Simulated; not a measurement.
# Cost against accuracy in the optics of TiBr (model structure)

How far do the settings move the optical read-outs of TiBr (model structure)? The cell was made here by substitution or stacking, whether or not such a phase is known.

Method: DFT, PBE, plane-wave PAW, default files, scalar-relativistic, independent-particle optical response without local fields.

This is a report of a sequence of runs, with most program output left out.

**1. The structure**

The cell holds 4 atoms: 2 Br and 2 Ti. Its edges and angles: a = 3.296 Å, b = 3.296 Å, c = 35.902 Å, α = 90.0°, β = 90.0°, γ = 120.0°. All Zr replaced by Ti in a single layer of ZrBr. Vacuum lies along c. The height across the vacuum is the one that the program set for its solve, not the one typed.

**2. Relaxation**

The structure was built or cut out here, so it is relaxed before any spectrum is computed.

This step: DFT, PBE, plane-wave PAW, default files, scalar-relativistic, relaxation.

Contents of input.yaml:

```yaml
crystal:
  lattice:
    - [3.29630503, 0.0, 0.0]
    - [-1.64815252, 2.85468389, 0.0]
    - [0.0, 0.0, 22.34130055]
  atoms:
    - { symbol: Br, position: [0.0, 0.0, 0.3645758] }
    - { symbol: Br, position: [0.33333333, 0.66666667, 0.6354242] }
    - { symbol: Ti, position: [0.0, 0.0, 0.55268295] }
    - { symbol: Ti, position: [0.33333333, 0.66666667, 0.44731705] }
  periodic: [true, true, false]
kpoints:
  mp_grid: { grid: [9, 9, 1] }
scf:
  occupations: { method: fermi_dirac, width: 0.05 }
hamiltonian:
  xc: pbe
  pseudopotentials: { kind: paw }
output:
  forces: true
  stress: true
relax:
  f_tol: 0.02
  max_steps: 50
  cell: {}
```

Run with:

```
> dft run input.yaml --threads 4 --pin off --max-ram 8192MiB --backend cpu --events-out ev --progress --plain --runs-dir out
```

Elapsed: 6.6 s, on 4 threads of Intel Xeon 6975P-C (Granite Rapids), shared host; peak memory 0.72 GiB; 23 s of CPU time.

With the open boundary the program solves in a cell lengthened to 35.9 Å along the normal; volumes below are of that cell.

Relaxation path:

| step | energy less that of the first step (eV) | largest force component (eV/Å) | volume (Å³) |
| --- | --- | --- | --- |
| 1 | 0.0000 | 0.4328 | 337.84 |
| 2 | 0.0245 | 1.4698 | 337.55 |
| 3 | -0.0885 | 0.1817 | 340.16 |
| 4 | -0.0965 | 0.0558 | 339.38 |
| 5 | -0.0969 | 0.0016 | 339.60 |
| 6* | -0.0970 | 0.0017 | 339.60 |

Relaxation steps marked * repeat the geometry before them on a plane-wave basis chosen anew for their cell, so energy and pressure can jump there. Relaxation step 2 was tried and not accepted.

Forces are held to the 12 operations that the run works with; a distortion that breaks them can't arise in this run.

| cell as run | before | after | change |
| --- | --- | --- | --- |
| a (Å) | 3.296 | 3.305 | +0.3 % |
| b (Å) | 3.296 | 3.305 | +0.3 % |

The atoms that moved most (Å, along periodic axes as changes of fractional coordinates times the final cell, across vacuum about the mean position):

| atom | dx | dy | dz | length |
| --- | --- | --- | --- | --- |
| Br1 | 0.000 | 0.000 | 0.130 | 0.130 |
| Br2 | 0.000 | 0.000 | -0.130 | 0.130 |
| Ti3 | 0.000 | 0.000 | -0.084 | 0.084 |
| Ti4 | 0.000 | 0.000 | 0.084 | 0.084 |

The relaxed structure:

```cif
data_structure
_symmetry_space_group_name_H-M 'P 1'
_symmetry_Int_Tables_number 1
_cell_length_a 3.3049
_cell_length_b 3.3049
_cell_length_c 35.9022
_cell_angle_alpha 90.000
_cell_angle_beta 90.000
_cell_angle_gamma 120.000
_cell_volume 339.60
loop_
_atom_site_label
_atom_site_type_symbol
_atom_site_fract_x
_atom_site_fract_y
_atom_site_fract_z
_atom_site_occupancy
Br1 Br 0.00000 0.00000 0.23050 1
Br2 Br 0.33333 0.66667 0.39178 1
Ti3 Ti 0.00000 0.00000 0.34159 1
Ti4 Ti 0.33333 0.66667 0.28069 1
```

The relaxation ends with a largest force component of 0.0017 eV/Å.

**3. Spectrum**

With the density converged, the vertical transitions are summed over the zone.

This step: DFT, PBE, plane-wave PAW, default files, scalar-relativistic, independent-particle optical response without local fields.

Contents of input.yaml:

```yaml
crystal:
  lattice:
    - [3.3048834522, 2.9e-09, 0.0]
    - [-1.6524417286, 2.8621130247, 0.0]
    - [0.0, 0.0, 20.79]
  atoms:
    - { symbol: Br, position: [0.0, 0.0, 0.3607413016] }
    - { symbol: Br, position: [0.3333333333, 0.6666666667, 0.6392586984] }
    - { symbol: Ti, position: [0.0, 0.0, 0.5525860815] }
    - { symbol: Ti, position: [0.3333333333, 0.6666666667, 0.4474139185] }
kpoints:
  mp_grid: { grid: [12, 12, 1] }
scf:
  occupations: { method: fermi_dirac, width: 0.05 }
hamiltonian:
  xc: pbe
  pseudopotentials: { kind: paw }
output:
  optics:
    e_range: [0, 12]
    de: 0.05
    sigma: 0.1
    drude_damping: 0.03
    nscf_kmesh: { grid: [21, 21, 1] }
    bands: { spectra_wanted_up_to: 12 }
```

Run time: 23 s. Hardware: 4 threads; peak memory 1.6 GiB.

This step gave:

| Property | Result |
| --- | --- |
| strongest absorbance peak | 10.39 eV |
| peak absorbance | 23.44 % |
| bands summed | 64 |
| spectra valid up to | 18.30 eV |
| program's estimate of the k-sum error in Im epsilon | 0.3 % |
| electrons in the f-sum | 26.80 |

The absorbance of the free sheet, E ∥ x or y has structure finer than the step of the table below, so its rows give means over 0.25 eV, whole bins alone (the curve runs from 0.3 to 12 eV). Peaks (eV: height): 1.350: 18.4, 3.250: 20.3, 4.150: 13.6, 7.100: 13.5, 8.850: 16.5, 10.400: 23.4, 11.750: 15.2.

Absorbance of the free sheet, E ∥ x or y against photon energy; means over each step:

| photon energy (eV) | absorbance of the free sheet, E ∥ x or y (%) |
| --- | --- |
| 0.50 | 4.22 |
| 0.75 | 5.46 |
| 1.00 | 8.35 |
| 1.25 | 14.4 |
| 1.50 | 12.1 |
| 1.75 | 5.08 |
| 2.00 | 5.76 |
| 2.25 | 4.23 |
| 2.50 | 5.36 |
| 2.75 | 8.54 |
| 3.00 | 13.2 |
| 3.25 | 18.1 |
| 3.50 | 9.45 |
| 3.75 | 10.9 |
| 4.00 | 11.3 |
| 4.25 | 10.8 |
| 4.50 | 8.60 |
| 4.75 | 7.72 |
| 5.00 | 7.14 |
| 5.25 | 9.81 |
| 5.50 | 7.79 |
| 5.75 | 7.00 |
| 6.00 | 7.98 |
| 6.25 | 9.34 |
| 6.50 | 12.0 |
| 6.75 | 11.9 |
| 7.00 | 13.0 |
| 7.25 | 11.2 |
| 7.50 | 7.89 |
| 7.75 | 7.04 |
| 8.00 | 7.96 |
| 8.25 | 9.69 |
| 8.50 | 12.5 |
| 8.75 | 15.0 |
| 9.00 | 14.8 |
| 9.25 | 11.3 |
| 9.50 | 9.98 |
| 9.75 | 14.0 |
| 10.00 | 18.8 |
| 10.25 | 22.5 |
| 10.50 | 21.5 |
| 10.75 | 19.0 |
| 11.00 | 19.9 |
| 11.25 | 17.0 |
| 11.50 | 12.9 |
| 11.75 | 14.7 |

**4. Spin-orbit coupling**

Spin-orbit coupling splits p, d and f bands, most on heavy atoms, and doubles the states to solve for.

This step: DFT, PBE, plane-wave PAW, default files, with spin-orbit coupling, independent-particle optical response without local fields.

Changes to input.yaml since step 3:

```diff
@@ -16,3 +16,6 @@
   xc: pbe
-  pseudopotentials: { kind: paw }
+  pseudopotentials: { kind: paw_fr }
+magnetization:
+  noncollinear: true
+  spin_orbit: true
 output:
```

Elapsed: 3.4 min, on 4 threads; peak memory 3 GiB.

Numbers from this step:

* strongest absorbance peak: 10.38 eV
* peak absorbance: 23.08 %
* bands summed: 126
* spectra valid up to: 18.11 eV
* electrons in the f-sum: 26.74

The absorbance of the free sheet has structure finer than the step of the table below, so its rows give means over 0.25 eV, whole bins alone (the curve runs from 0.3 to 12 eV). Peaks (eV: height): base run 1.350: 18.4, 3.250: 20.3, 4.150: 13.6, 7.100: 13.5, 8.850: 16.5, 10.400: 23.4, 11.750: 15.2; spin-orbit coupling 1.350: 18.3, 3.250: 20.1, 4.100: 13.5, 7.050: 13.5, 8.850: 16.4, 10.400: 23.0, 11.700: 15.6.

The runs together. The absorbance of the free sheet by photon energy; means over each step:

| photon energy (eV) | base run (%) | spin-orbit coupling (%) |
| --- | --- | --- |
| 0.50 | 4.22 | 4.24 |
| 0.75 | 5.46 | 5.48 |
| 1.00 | 8.35 | 8.36 |
| 1.25 | 14.4 | 14.4 |
| 1.50 | 12.1 | 12.1 |
| 1.75 | 5.08 | 5.11 |
| 2.00 | 5.76 | 5.81 |
| 2.25 | 4.23 | 4.29 |
| 2.50 | 5.36 | 5.49 |
| 2.75 | 8.54 | 8.49 |
| 3.00 | 13.2 | 13.2 |
| 3.25 | 18.1 | 18.0 |
| 3.50 | 9.45 | 9.51 |
| 3.75 | 10.9 | 11.1 |
| 4.00 | 11.3 | 11.9 |
| 4.25 | 10.8 | 10.4 |
| 4.50 | 8.60 | 8.00 |
| 4.75 | 7.72 | 7.83 |
| 5.00 | 7.14 | 7.35 |
| 5.25 | 9.81 | 9.39 |
| 5.50 | 7.79 | 8.16 |
| 5.75 | 7.00 | 7.11 |
| 6.00 | 7.98 | 7.95 |
| 6.25 | 9.34 | 9.41 |
| 6.50 | 12.0 | 11.7 |
| 6.75 | 11.9 | 12.0 |
| 7.00 | 13.0 | 13.0 |
| 7.25 | 11.2 | 10.9 |
| 7.50 | 7.89 | 8.16 |
| 7.75 | 7.04 | 7.10 |
| 8.00 | 7.96 | 8.17 |
| 8.25 | 9.69 | 9.92 |
| 8.50 | 12.5 | 12.5 |
| 8.75 | 15.0 | 15.0 |
| 9.00 | 14.8 | 14.7 |
| 9.25 | 11.3 | 11.3 |
| 9.50 | 9.98 | 10.1 |
| 9.75 | 14.0 | 14.1 |
| 10.00 | 18.8 | 19.0 |
| 10.25 | 22.5 | 22.3 |
| 10.50 | 21.5 | 21.3 |
| 10.75 | 19.0 | 19.2 |
| 11.00 | 19.9 | 19.4 |
| 11.25 | 17.0 | 16.5 |
| 11.50 | 12.9 | 13.1 |
| 11.75 | 14.7 | 15.0 |

The strongest peak stays at 10.4 eV, at 8.9 times the base run's time.

**5. One more variant**

In this try the input is made faulty on purpose, to show what that does.

This step: DFT, PBE, plane-wave PAW, default files, scalar-relativistic, independent-particle optical response without local fields.

input.yaml, the sections that differ from step 4:

```yaml
crystal:
  lattice:
    - [3.3048834522, 2.9e-09, 0.0]
    - [-1.6524417286, 2.8621130247, 0.0]
    - [0.0, 0.0, 20.79]
  atoms:
    - { symbol: Xx, position: [0.0, 0.0, 0.3607413016] }
    - { symbol: Br, position: [0.3333333333, 0.6666666667, 0.6392586984] }
    - { symbol: Ti, position: [0.0, 0.0, 0.5525860815] }
    - { symbol: Ti, position: [0.3333333333, 0.6666666667, 0.4474139185] }
scf:
  occupations: { method: fermi_dirac, width: 0.05 }
  max_iter: 100
hamiltonian:
  xc: pbe
  pseudopotentials: { kind: paw }
# kpoints, output: as in step 4
# magnetization: removed
```

Elapsed: 0.02 s, on 4 threads; peak memory 0.027 GiB.

The run ended with an error.

The program's message: “Error: YAML parse error: error: line 7 column 17: `Xx` is not an element symbol (H … Og, case-exact)”

The change that led to it: crystal.atoms[0].symbol = "Xx".

The base run's input doesn't have this fault.

**6. Functional r2SCAN**

r2SCAN is a meta-GGA; through the kinetic-energy density it tends to open gaps somewhat over a GGA.

This step: DFT, r2SCAN, plane-wave PAW, default files, scalar-relativistic, independent-particle optical response without local fields.

input.yaml, the sections that differ from step 5:

```yaml
crystal:
  lattice:
    - [3.3048834522, 2.9e-09, 0.0]
    - [-1.6524417286, 2.8621130247, 0.0]
    - [0.0, 0.0, 20.79]
  atoms:
    - { symbol: Br, position: [0.0, 0.0, 0.3607413016] }
    - { symbol: Br, position: [0.3333333333, 0.6666666667, 0.6392586984] }
    - { symbol: Ti, position: [0.0, 0.0, 0.5525860815] }
    - { symbol: Ti, position: [0.3333333333, 0.6666666667, 0.4474139185] }
scf:
  occupations: { method: fermi_dirac, width: 0.05 }
hamiltonian:
  xc: r2scan
  pseudopotentials: { kind: paw }
# kpoints, output: as in step 5
```

The job ended after 50 s (4 threads; peak memory 2 GiB).

Numbers from this step:

```
strongest absorbance peak : 11.05 eV
peak absorbance           : 25.14 %
bands summed              : 63
spectra valid up to       : 18.75 eV
electrons in the f-sum    : 28.05
```

The absorbance of the free sheet has structure finer than the step of the table below, so its rows give means over 0.5 eV, whole bins alone (the curve runs from 0.3 to 12 eV). Peaks (eV: height): base run 1.35: 18.4, 3.25: 20.3, 4.15: 13.6, 7.10: 13.5, 8.85: 16.5, 10.40: 23.4, 11.75: 15.2; functional r2SCAN 1.50: 17.0, 3.60: 20.6, 4.20: 12.2, 4.55: 13.7, 7.55: 13.4, 9.60: 16.5, 11.05: 25.1.

The runs together. Absorbance of the free sheet against photon energy; means over each step:

| photon energy (eV) | base run (%) | functional r2SCAN (%) |
| --- | --- | --- |
| 1.0 | 8.76 | 7.06 |
| 1.5 | 11.7 | 13.9 |
| 2.0 | 5.24 | 5.09 |
| 2.5 | 5.62 | 4.14 |
| 3.0 | 13.4 | 8.10 |
| 3.5 | 11.7 | 14.4 |
| 4.0 | 11.7 | 9.70 |
| 4.5 | 8.60 | 10.6 |
| 5.0 | 7.76 | 8.06 |
| 5.5 | 8.19 | 8.34 |
| 6.0 | 8.02 | 6.96 |
| 6.5 | 11.4 | 7.41 |
| 7.0 | 12.6 | 11.2 |
| 7.5 | 8.20 | 12.4 |
| 8.0 | 8.03 | 8.15 |
| 8.5 | 12.3 | 7.58 |
| 9.0 | 14.5 | 9.60 |
| 9.5 | 10.6 | 14.5 |
| 10.0 | 18.9 | 10.9 |
| 10.5 | 21.1 | 13.8 |
| 11.0 | 19.3 | 23.4 |
| 11.5 | 14.1 | 20.9 |

Against step 3 (now r2SCAN, bands 63 and cutoff 500 eV), the peak absorbance goes from 23.4 % to 25.1 % and the strongest absorbance peak goes from 10.4 eV to 11.1 eV.

**7. Functional LDA**

Another local or semilocal functional on the same cell shows how much of the result is the choice of functional.

This step: DFT, LDA, plane-wave PAW, default files, scalar-relativistic, independent-particle optical response without local fields.

Changes to input.yaml since step 6:

```diff
@@ -15,3 +15,3 @@
 hamiltonian:
-  xc: r2scan
+  xc: lda
   pseudopotentials: { kind: paw }
```

The job ended after 21 s (4 threads; peak memory 1.6 GiB; 83 s of CPU time).

Read-outs, printed or worked out from the files:

| Item | Value |
| --- | --- |
| strongest absorbance peak | 10.07 eV |
| peak absorbance | 22.17 % |
| spectra valid up to | 18.24 eV |
| electrons in the f-sum | 26.68 |

The absorbance of the free sheet has structure finer than the step of the table below, so its rows give means over 0.25 eV, whole bins alone (the curve runs from 0.3 to 12 eV). Peaks (eV: height): base run 1.350: 18.4, 3.250: 20.3, 4.150: 13.6, 7.100: 13.5, 8.850: 16.5, 10.400: 23.4, 11.750: 15.2; functional LDA 1.300: 18.5, 3.200: 20.1, 4.050: 14.0, 6.950: 13.1, 8.800: 16.2, 10.050: 22.1, 11.700: 14.8.

The runs together. Absorbance of the free sheet against photon energy; means over each step:

| photon energy (eV) | base run (%) | functional LDA (%) |
| --- | --- | --- |
| 0.50 | 4.22 | 4.43 |
| 0.75 | 5.46 | 5.86 |
| 1.00 | 8.35 | 8.49 |
| 1.25 | 14.4 | 15.2 |
| 1.50 | 12.1 | 10.9 |
| 1.75 | 5.08 | 5.13 |
| 2.00 | 5.76 | 6.07 |
| 2.25 | 4.23 | 4.20 |
| 2.50 | 5.36 | 5.98 |
| 2.75 | 8.54 | 9.78 |
| 3.00 | 13.2 | 15.8 |
| 3.25 | 18.1 | 16.8 |
| 3.50 | 9.45 | 8.82 |
| 3.75 | 10.9 | 11.3 |
| 4.00 | 11.3 | 12.4 |
| 4.25 | 10.8 | 9.58 |
| 4.50 | 8.60 | 8.67 |
| 4.75 | 7.72 | 7.50 |
| 5.00 | 7.14 | 7.65 |
| 5.25 | 9.81 | 9.99 |
| 5.50 | 7.79 | 7.55 |
| 5.75 | 7.00 | 7.21 |
| 6.00 | 7.98 | 8.89 |
| 6.25 | 9.34 | 11.1 |
| 6.50 | 12.0 | 12.5 |
| 6.75 | 11.9 | 12.4 |
| 7.00 | 13.0 | 12.7 |
| 7.25 | 11.2 | 9.63 |
| 7.50 | 7.89 | 7.58 |
| 7.75 | 7.04 | 7.47 |
| 8.00 | 7.96 | 8.74 |
| 8.25 | 9.69 | 11.1 |
| 8.50 | 12.5 | 13.6 |
| 8.75 | 15.0 | 15.4 |
| 9.00 | 14.8 | 13.6 |
| 9.25 | 11.3 | 11.1 |
| 9.50 | 9.98 | 10.1 |
| 9.75 | 14.0 | 16.0 |
| 10.00 | 18.8 | 21.1 |
| 10.25 | 22.5 | 21.1 |
| 10.50 | 21.5 | 19.8 |
| 10.75 | 19.0 | 19.3 |
| 11.00 | 19.9 | 19.5 |
| 11.25 | 17.0 | 15.2 |
| 11.50 | 12.9 | 12.6 |
| 11.75 | 14.7 | 14.1 |

The strongest peak goes from 10.4 to 10.1 eV, at about the same cost.

**8. Biaxial strain, x +4.0 %, y +4.0 %**

How does the response follow a deformation of the cell?

This step: DFT, PBE, plane-wave PAW, default files, scalar-relativistic, independent-particle optical response without local fields.

Changes to input.yaml since step 7:

```diff
@@ -2,4 +2,4 @@
   lattice:
-    - [3.3048834522, 2.9e-09, 0.0]
-    - [-1.6524417286, 2.8621130247, 0.0]
+    - [3.4370787903, 3.0e-09, 0.0]
+    - [-1.7185393978, 2.9765975457, 0.0]
     - [0.0, 0.0, 20.79]
@@ -15,3 +15,3 @@
 hamiltonian:
-  xc: lda
+  xc: pbe
   pseudopotentials: { kind: paw }
```

Run time: 23 s. Hardware: 4 threads; peak memory 1.6 GiB; 90 s of CPU time.

This step gave:

* strongest absorbance peak: 2.961 eV
* peak absorbance: 20.52 %
* bands summed: 66
* spectra valid up to: 18.51 eV
* program's estimate of the k-sum error in Im epsilon: 0.28 %
* electrons in the f-sum: 26.66

The atoms keep their fractional positions in the strained cell; they aren't relaxed.

The absorbance of the free sheet has structure finer than the step of the table below, so its rows give means over 0.5 eV, whole bins alone (the curve runs from 0.3 to 12 eV). Peaks (eV: height): base run 1.35: 18.4, 3.25: 20.3, 4.15: 13.6, 7.10: 13.5, 8.85: 16.5, 10.40: 23.4, 11.75: 15.2; biaxial strain, x +4.0 %, y +4.0 % 1.20: 14.5, 2.95: 20.4, 6.10: 12.8, 6.65: 13.3, 8.70: 13.2, 10.30: 20.3, 10.95: 18.2.

The runs together. Table of absorbance of the free sheet by photon energy; means over each step:

| photon energy (eV) | base run (%) | biaxial strain, x +4.0 %, y +4.0 % (%) |
| --- | --- | --- |
| 1.0 | 8.76 | 11.0 |
| 1.5 | 11.7 | 7.81 |
| 2.0 | 5.24 | 4.13 |
| 2.5 | 5.62 | 6.99 |
| 3.0 | 13.4 | 14.0 |
| 3.5 | 11.7 | 9.29 |
| 4.0 | 11.7 | 8.60 |
| 4.5 | 8.60 | 7.78 |
| 5.0 | 7.76 | 9.13 |
| 5.5 | 8.19 | 7.57 |
| 6.0 | 8.02 | 10.5 |
| 6.5 | 11.4 | 11.8 |
| 7.0 | 12.6 | 7.86 |
| 7.5 | 8.20 | 7.27 |
| 8.0 | 8.03 | 9.33 |
| 8.5 | 12.3 | 12.0 |
| 9.0 | 14.5 | 11.1 |
| 9.5 | 10.6 | 12.7 |
| 10.0 | 18.9 | 18.4 |
| 10.5 | 21.1 | 17.6 |
| 11.0 | 19.3 | 16.0 |
| 11.5 | 14.1 | 13.6 |

The strongest peak, at 10.4 eV before, now lies at 2.96 eV (another peak of like height takes the lead), at about the same cost.

**9. Summary of results**

| Quantity | Value |
| --- | --- |
| strongest absorbance peak | 10.4 eV |
| peak absorbance | 23.4 % |

What this shows: In the base run the highest peak of the absorbance, the carriers’ rise at the lowest energies apart, is 23.4 % of normally incident light, at 10.39 eV (E ∥ x, up to 12 eV). The carriers' damping of 0.03 eV is typed, not computed; it shapes the response at the lowest energies. The run has no spin polarisation; magnetic order or correlation, untested here, could change the spectrum. In the base run the cell is 20.8 Å high, and the in-plane polarisability is (ε − 1) times that height over 4π; a run in another cell uses its own height. Bands touch or overlap by little at this level, so the carriers are few and their weight hangs on smearing, mesh and functional. The Fermi-Dirac width of 0.05 eV acts as an electron temperature of 580 K in the carriers' term.

[Logs are printed without paths, hosts, clocks, repeated set-up lines and the standing remarks that a program may print on its own settings, such as how far it seeks lower states.]

[Hosts, paths, dates, database ids (printed as entryN), source tags and the programs' standing remarks are cut or masked in the printed files.]
